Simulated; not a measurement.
# Collinear magnetic orders of MnI2

Does MnI2 prefer parallel or opposed moments?

Program: an electronic-structure code. Level of theory: LDA with U = 4 eV on Mn d; plane-wave spin-polarised DFT, collinear, default PAW files, self-consistent single point. Results are calculated unless marked as measured.

The database entry behind the starting cell has ideal inner coordinates that were not refined, so it need not match the best structure at ambient conditions.

### 1. Starting point

Symmetry: P-3m1, No. 164, trigonal system. Conventional cell: a = 4.160 Å, b = 4.160 Å, c = 6.820 Å, α = 90.00°, β = 90.00°, γ = 120.00°. Mn has 6 I at 2.95 Å nearest. Nearest to I lie 3 Mn at 2.95 Å. Farther neighbours and most contacts between anions are not listed.

### 2. Run 1 (ferro +)

The density is converged from the given moments; the state reached depends on that start.

All moments start parallel, the simplest order.

input.yaml

```yaml
crystal:
  lattice:
    - [4.16, 0.0, 0.0]
    - [-2.08, 3.6026656797, 0.0]
    - [0.0, 0.0, 6.82]
  atoms:
    - { symbol: Mn, position: [0.0, 0.0, 0.0], spin: 4.5 }
    - { symbol: I, position: [0.3333333333, 0.6666666667, 0.25] }
    - { symbol: I, position: [0.6666666667, 0.3333333333, 0.75] }
magnetization:
  spin_polarized: true
kpoints:
  mp_grid: { grid: [8, 8, 4] }
hamiltonian:
  xc: lda
  hubbard: { sites: [{ species: Mn, l: d, u_eff: 4.0 }] }
scf:
  occupations: { method: fermi_dirac, width: 0.05 }
checkpoint:
  write: ground.run
  compress: false
  write_wavefunctions: false
  write_every: 100000
```

The run is started by

```sh
$ dft run input.yaml --threads 2 --pin off --max-ram 5120MiB --backend cpu --events-out ev --progress --plain --runs-dir out
```

Numbers of over 12 decimals in the logs are rounded to 6 here.

Output:

```text
Mn: projections on atomic orbitals take those of the free atom [Ne] 3s2 3p6 3d5 4s2, of charge +0.00 (hamiltonian.pseudopotentials.projection_atoms); the dataset's partial waves leave at most 9.0e-7 of an orbital's norm unspanned inside its sphere
I: projections on atomic orbitals take those of the free atom [Kr] 4d10 5s2 5p5, of charge +0.00 (hamiltonian.pseudopotentials.projection_atoms); the dataset's partial waves leave at most 9.4e-6 of an orbital's norm unspanned inside its sphere
Engine: dft, aarch64-unknown-linux-gnu
Pseudopotentials: kind: paw
Pseudopotential: Mn, paw, valence charge 15, recommended cutoff 420 eV (normal), Mn.paw
Pseudopotential: I, paw, valence charge 17, recommended cutoff 420 eV (normal), I.paw
Functional definition: SPW92
  exchange = slater_x
  correlation = pw_c
Crystal: 3 atoms, lattice volume = 102.212 Å³
Basis set: ecut = 420 eV, 1973 PW (Γ)
Bands: 33, of which v1, the nominal top of the filled ones, is band 25 counted from 1 (24 counted from 0)
Symmetry: 12 space group operations
Space group: P-3m1 (ITA 164), of the structure as read, at distance tolerance 4.7e-5 Å
Magnetic group: BNS 164.85 (UNI 1315), of the structure as read, at distance tolerance 4.7e-5 Å
k-points: 35 of 256
Non-local potential: Mn, projectors of the file, l = 0: 3, l = 1: 2, l = 2: 3, l = 3: 1
Non-local potential: I, projectors of the file, l = 0: 2, l = 1: 2, l = 2: 2, l = 3: 2
PAW form: soft (Blöchl's): semilocal exchange-correlation on the pseudo side does not see the compensation charge
PAW frozen core: Mn, regenerated for the run's functional, and the local potential with it (the file was generated under x = pbe(κ = 0.804, μ = 0.219515), c = pbe(β = 0.066725))
PAW frozen core: I, regenerated for the run's functional, and the local potential with it (the file was generated under x = pbe(κ = 0.804, μ = 0.219515), c = pbe(β = 0.066725))
PAW one-centre angular grid: Mn, 590 points (default); XC on 64 Gauss nodes
PAW one-centre angular grid: I, 590 points (default); XC on 64 Gauss nodes
Initial density: superposition of atomic densities (chi_scale 0.1, normalization cell, long waves kept (reshape's long-wave potential 0.12 eV rms))
Starting moments: Σ|m| = 4.5 μB on 1 of 3 sites
Initial wavefunctions: pseudopotential atomic-orbital guess
Functional: x = slater, c = lda
SCF iter   1: F=—  HF=-18555.239768 eV  |F-HF|=—  |Δ(HF+E_count)|=         —  Δρ=1.36e-1 (↑4.32e-2 ↓1.36e-1)  dr2=5.30e1  dr2_m=2.25e0  M=3.069 μB ∫|m|=3.074 μB  β_m=0.30  ethr=3.10e-3  ⟨swp⟩=7.7  Hψ=10569  notcnv=0  defer=4
preconditioner: auto → Kerker (q_TF=auto, 2.414 Å⁻¹)  [metal: Δε(μ)=0.007 eV  Ē_g=9.606 eV  σ=0.050 eV  W_gap=0.03  n_scr=22 (ndim 8)  ℏωp=16.8 eV  f_vac=0.076  D(μ)=8.95/eV (n_scr^D=110)]
spin=Collinear: Kerker preconditioning applied to the charge; magnetization (m = ρ↑ − ρ↓) channel mixes plain (no charge-response kernel on spin).
SCF iter   2: F=—  HF=-18552.774659 eV  |F-HF|=—  |Δ(HF+E_count)|=    2.47e0  Δρ=3.76e-2 (↑2.22e-2 ↓3.76e-2)  dr2=1.57e0  dr2_m=4.05e-1  M=5.000 μB ∫|m|=5.000 μB  β_m=1.00  ethr=3.10e-3  ⟨swp⟩=3.7  Hψ=5919  notcnv=0  defer=103
preconditioner: auto → Resta (q_TF=auto, 2.414 Å⁻¹)  ε∞=4.0  [insulator: Δε(μ)=1.667 eV  Ē_g=9.655 eV  σ=0.050 eV  W_gap=1.00  n_scr=22 (ndim 8)  ℏωp=16.8 eV  f_vac=0.061  D(μ)=0.00/eV (n_scr^D=0)  ε∞_Penn≈4.0]
spin=Collinear: Resta preconditioning applied to the charge; magnetization (m = ρ↑ − ρ↓) channel mixes plain (no charge-response kernel on spin).
SCF iter   3: F=—  HF=-18552.479084 eV  |F-HF|=—  |Δ(HF+E_count)|=   2.96e-1  Δρ=1.45e-2 (↑1.04e-2 ↓1.45e-2)  dr2=4.79e-1  dr2_m=1.22e-2  M=5.000 μB ∫|m|=5.000 μB  β_m=1.00  ethr=3.10e-3  ⟨swp⟩=2.3  Hψ=4398  notcnv=0  defer=165
SCF iter   4: F=—  HF=-18552.519142 eV  |F-HF|=—  |Δ(HF+E_count)|=   4.01e-2  Δρ=6.00e-3 (↑6.00e-3 ↓3.37e-3)  dr2=3.09e-2  dr2_m=1.47e-2  M=5.000 μB ∫|m|=5.000 μB  β_m=0.30  ethr=9.78e-4  ⟨swp⟩=3.0  Hψ=5198  notcnv=0  defer=186
Mixer restart at iter 4: flushing history
spin-set hold released at iteration 4 (site moments contracting): the magnetisation degrees of freedom join the quasi-Newton model from the next iteration; the mixer history was flushed
SCF iter   5: F=—  HF=-18552.619992 eV  |F-HF|=—  |Δ(HF+E_count)|=   1.01e-1  Δρ=3.41e-3 (↑3.28e-3 ↓3.41e-3)  dr2=1.32e-2  dr2_m=7.50e-3  M=5.000 μB ∫|m|=5.000 μB  β_m=0.64  ethr=6.31e-5  ⟨swp⟩=2.2  Hψ=3611  notcnv=0  defer=186
SCF iter   6: F=—  HF=-18552.730119 eV  |F-HF|=—  |Δ(HF+E_count)|=   1.10e-1  Δρ=3.05e-3 (↑3.05e-3 ↓4.88e-4)  dr2=7.73e-3  dr2_m=1.95e-3  M=5.000 μB ∫|m|=5.000 μB  β_m=0.57  ethr=2.69e-5  ⟨swp⟩=2.0  Hψ=4249  notcnv=0  defer=186
SCF iter   7: F=—  HF=-18552.727619 eV  |F-HF|=—  |Δ(HF+E_count)|=   2.50e-3  Δρ=4.36e-4 (↑4.36e-4 ↓3.85e-4)  dr2=2.50e-4  dr2_m=1.03e-4  M=5.000 μB ∫|m|=5.000 μB  β_m=0.75  ethr=1.58e-5  ⟨swp⟩=2.0  Hψ=4570  notcnv=0  defer=186
SCF iter   8: F=—  HF=-18552.727746 eV  |F-HF|=—  |Δ(HF+E_count)|=   1.28e-4  Δρ=7.42e-5 (↑7.42e-5 ↓6.49e-5)  dr2=2.38e-5  dr2_m=9.55e-7  M=5.000 μB ∫|m|=5.000 μB  β_m=0.88  ethr=5.10e-7  ⟨swp⟩=2.3  Hψ=3026  notcnv=0  defer=186
SCF iter   9: F=—  HF=-18552.727757 eV  |F-HF|=—  |Δ(HF+E_count)|=   1.06e-5  Δρ=2.36e-5 (↑1.54e-5 ↓2.36e-5)  dr2=3.04e-6  dr2_m=5.44e-8  M=5.000 μB ∫|m|=5.000 μB  β_m=0.94  ethr=4.86e-8  ⟨swp⟩=2.0  Hψ=2666  notcnv=0  defer=186
SCF iter  10: F=—  HF=-18552.727758 eV  |F-HF|=—  |Δ(HF+E_count)|=   1.13e-6  Δρ=7.08e-6 (↑6.46e-6 ↓7.08e-6)  dr2=2.68e-7  dr2_m=7.89e-10  M=5.000 μB ∫|m|=5.000 μB  β_m=0.95  ethr=6.20e-9  ⟨swp⟩=2.0  Hψ=2684  notcnv=0  defer=186
SCF iter  11: F=-18552.727758 eV  HF=-18552.727758 eV  |F-HF|=1.03e-8  |Δ(HF+E_count)|=   4.84e-8  Δρ=3.96e-6 (↑3.96e-6 ↓2.51e-6)  dr2=3.43e-8  dr2_m=8.70e-10  M=5.000 μB ∫|m|=5.000 μB  ethr=2.04e-10  ⟨swp⟩=3.0  Hψ=4921  notcnv=0
SCF 1 converged in 11 iterations: F = -18552.727758 eV  dr2 = 3.43e-8
  greatest PAW one-centre occupation: 1.004 electrons in one spin orbital (limit 2), on the Mn atom at site 0 (counted from 0), in its partial waves of l = 1
SCF converged after 11 iterations
Magnetization: 5.0000 μB (27.0000 up, 22.0000 down)
Absolute magnetization: 5.0001 μB (∫|ρ↑−ρ↓|, with the PAW one-centre terms)
Spin contamination: 0.0106 ħ² per cell (⟨S²⟩ above its minimum at these occupations)
Per-site moments (μB) at R_I (Å): [(4.621136, 1.214990), (0.049293, 1.214990), (0.049293, 1.214990)]
Free energy (F): -18552.727758 eV
Harris-Foulkes:  -18552.727758 eV  (|F-HF|=1.03e-8)
Internal energy: -18552.727758 eV  (E = F + TS)
E sigma→0 (E₀):  -18552.727758 eV
Fermi energy:    7.158055 eV
--- Per-component energies (eV) ---
  E_band       = -1129.924818
  E_kinetic    = 675.064502
  E_local      = -6853.616905  (includes V_loc(G=0)·N_el)
  E_nonlocal   = 85.648465
  E_hartree    = 3258.315933
  E_xc         = -362.772308
  E_vxc        = -396.465449  (∫ρ·V_xc dr)
  E_hubbard    = 0.513435  (on-site DFT+U / exact-exchange correction)
  E_vhub       = -9.502545  (the Hubbard potential's part of the band-sum identity)
  E_paw        = -10568.894863  (= ΣΔE_a)
  E_vpaw       = -1147.691087  (= ΣTr[D̂ρ^β])
  E_aug_tail   = 0.000087  (compensation charges beyond the density's cutoff)
  E_ewald      = -4788.932487
  E_core_change = 1.946383  (= ΣΔE_core)
  E_smearing   = -0.000000  (= −TS)
  E_closure    = -0.000000  (closes the sum)
  Σ components = -18552.727758   (vs F -18552.727758, Δ=0.00e0)
Occupation matrices written to <dir>
```

Elapsed: 14 s, on 2 threads of Arm Neoverse N1, shared host; peak memory 0.51 GiB; 27 s of CPU time.

Site moment by atom:

```
atom  site moment (μB)
 Mn1              4.62
  I2              0.05
  I3              0.05
```

The run ends ferromagnetic, with moments up to 4.62 μB.

### 3. Start 2: antiferro q=(0,1/2,0) +−

Wavevectors q are in fractions of the reciprocal vectors of the first cell as typed.

Opposed moments come next; the k mesh has the same density, so that energies compare.

The shells start from the occupation matrices of the lowest run so far, in the hope that the orders share one orbital state.

The cell is doubled to 6 atoms to hold this order.

input.yaml

```yaml
crystal:
  lattice:
    - [4.16, 0.0, 0.0]
    - [-4.16, 7.2053313594, 0.0]
    - [0.0, 0.0, 6.82]
  atoms:
    - { symbol: Mn, position: [0.0, 0.0, 0.0], spin: 4.5 }
    - { symbol: Mn, position: [0.0, 0.5, 0.0], spin: -4.5 }
    - { symbol: I, position: [0.3333333333, 0.3333333334, 0.25] }
    - { symbol: I, position: [0.3333333333, 0.8333333333, 0.25] }
    - { symbol: I, position: [0.6666666667, 0.1666666666, 0.75] }
    - { symbol: I, position: [0.6666666667, 0.6666666666, 0.75] }
magnetization:
  spin_polarized: true
kpoints:
  mp_grid: { grid: [8, 4, 4] }
hamiltonian:
  xc: lda
  hubbard:
    occupation_matrices:
      a0_more:
        matrix:
          - [0.998, 0.0, 0.0, 0.0, 0.0]
          - [0.0, 0.9978, 0.0, 0.0, -0.0001]
          - [0.0, 0.0, 0.9978, -0.0001, 0.0]
          - [0.0, 0.0, -0.0001, 0.9979, 0.0]
          - [0.0, -0.0001, 0.0, 0.0, 0.9979]
      a0_less:
        matrix:
          - [0.0185, 0.0, 0.0, 0.0, 0.0]
          - [0.0, 0.079, 0.0, 0.0, 0.0423]
          - [0.0, 0.0, 0.079, 0.0423, 0.0]
          - [0.0, 0.0, 0.0423, 0.0483, 0.0]
          - [0.0, 0.0423, 0.0, 0.0, 0.0483]
    sites:
      - { site: 0, l: d, u_eff: 4.0, starting_ns: [{ spin: up, occupation_matrix: a0_more }, { spin: down, occupation_matrix: a0_less }] }
      - { site: 1, l: d, u_eff: 4.0, starting_ns: [{ spin: up, occupation_matrix: a0_less }, { spin: down, occupation_matrix: a0_more }] }
scf:
  occupations: { method: fermi_dirac, width: 0.05 }
  lower_state_search: "off"
checkpoint:
  write: ground.run
  compress: false
  write_wavefunctions: false
  write_every: 100000
```

Output:

```text
[...]
Crystal: 6 atoms, lattice volume = 204.424 Å³
Basis set: ecut = 420 eV, 3975 PW (Γ)
Bands: 65, of which v1, the nominal top of the filled ones, is band 49 counted from 1 (48 counted from 0)
Symmetry: 4 space group operations
[...]
k-points: 46 of 128
[...]
Starting moments: Σ|m| = 9 μB on 2 of 6 sites
Starting magnetic order: antiferromagnet; a translation exchanges its spin sublattices: spin-degenerate at every k-point
[...]
WARN: the translation (0, 0.5, 0) carries every atom to within crystal.symmetry.tolerance of an atom of its element with the starting moment reversed, but both spin channels are solved: site 2 translated lies 7.07e-11 (fractional; 3.60e-10 Å) from site 3 (counted from 0 in this solve's list of atoms, which can differ from the deck's where the deck declares a space group, asks for a supercell or sets defects), and one [...]
SCF iter   1: F=—  HF=-37110.805347 eV  |F-HF|=—  |Δ(HF+E_count)|=         —  Δρ=9.33e-2 (↑9.33e-2 ↓9.33e-2)  dr2=9.38e1  dr2_m=3.45e0  M=0.000 μB ∫|m|=6.409 μB  β_m=0.30  ethr=3.10e-3  ⟨swp⟩=7.4  Hψ=24805  notcnv=0  defer=175
[...]
SCF iter  11: F=-37105.451463 eV  HF=-37105.451463 eV  |F-HF|=1.50e-8  |Δ(HF+E_count)|=   2.45e-8  Δρ=1.83e-6 (↑1.83e-6 ↓1.81e-6)  dr2=3.21e-8  dr2_m=4.23e-10  M=0.000 μB ∫|m|=9.749 μB  ethr=1.02e-10  ⟨swp⟩=3.0  Hψ=12774  notcnv=0
SCF 1 converged in 11 iterations: F = -37105.451463 eV  dr2 = 3.21e-8
[...]
SCF converged after 11 iterations
Magnetization: 0.0000 μB (49.0000 up, 49.0000 down)
Absolute magnetization: 9.7495 μB (∫|ρ↑−ρ↓|, with the PAW one-centre terms)
[...]
Per-site moments (μB) at R_I (Å): [(4.609242, 1.214990), (-4.609242, 1.214990), (-0.014201, 1.214990), (0.014202, 1.214990), (0.014202, 1.214990), (-0.014201, 1.214990)]
Free energy (F): -37105.451463 eV
[...]
Internal energy: -37105.451463 eV  (E = F + TS)
E sigma→0 (E₀):  -37105.451463 eV
Fermi energy:    7.088835 eV
[...]
--- Specified on-site occupations, and those of the state reported ---
  electrons in the specified blocks: 10.5250 specified, 10.5344 found
  site 0 (l=d) ↓: largest change of an orbital's occupation 0.0021; electrons 0.2731 specified, 0.2759 found; spectral distance 0.0020
  site 1 (l=d) ↑: largest change of an orbital's occupation 0.0021; electrons 0.2731 specified, 0.2759 found; spectral distance 0.0020
[...]
Occupation matrices written to <dir>
```

Elapsed: 71 s, on 2 threads; peak memory 1.2 GiB; 2.4 min of CPU time.

Site moment by atom:

```
atom  site moment (μB)
 Mn1              4.61
 Mn2             -4.61
  I3             -0.01
  I4              0.01
  I5              0.01
  I6             -0.01
```

The run ends antiferromagnetic, with moments up to 4.61 μB, 0.676 meV an atom above the first run in free energy.

### 4. Energies of the orders

Lowest of the starts tried; no proof of the ground state. Ranking, by row:

```
             typed order        final state  order kept  energy over the lowest (meV an atom)  energy (meV a magnetic atom)  largest moment (μB)  net moment (μB a cell)  atoms
                 ferro +      ferromagnetic         yes                                     0                             0                4.621                       5      3
antiferro q=(0,1/2,0) +-  antiferromagnetic         yes                                 0.676                         2.027                4.609                       0      6
```

### 5. What came out

- lowest state found: ferromagnetic (typed ferro +)
- largest site moment in that state: 4.62 μB
- net moment a cell in that state: 5 μB
- next state: antiferromagnetic, 2.03 meV a magnetic atom higher

**Reading.** Of the runs that finished, the ferromagnetic state from the start «ferro +» lies lowest, with moments up to 4.62 μB, 2.0 meV a magnetic atom below the next, an antiferromagnetic state. The moments on Mn change by no more than 1 % between the orders, so they keep their size. A coupling run on the lowest state with moments reads a negative rotation (-1.2 meV a cell at q = (0.00, 0.00, -0.50) of its cell, a point of a coarse mesh), so another order, collinear or not, may lie lower; for orders in the ranking the self-consistent energies outweigh this reading.

Caveats: Only 2 distinct collinear end states were compared; further patterns, canted and longer-period orders are not in the ranking. The cell is a database entry; whether it is the phase that this substance takes at low temperature was not checked, so the results belong to this structure alone.

[Logs and program files are shortened in this print: banners, set-up blocks, solver, clock and traceback lines can be left out without a mark of their own.]

[Logs are printed without paths, hosts, clocks, repeated set-up lines and the standing remarks that a program may print on its own settings, such as how far it seeks lower states.]

[Hosts, paths, dates, database ids (printed as entryN), source tags and the programs' standing remarks are cut or masked in the printed files.]

[Where a cell is said to come from a database of computed structures, the database is the Materials Project.]
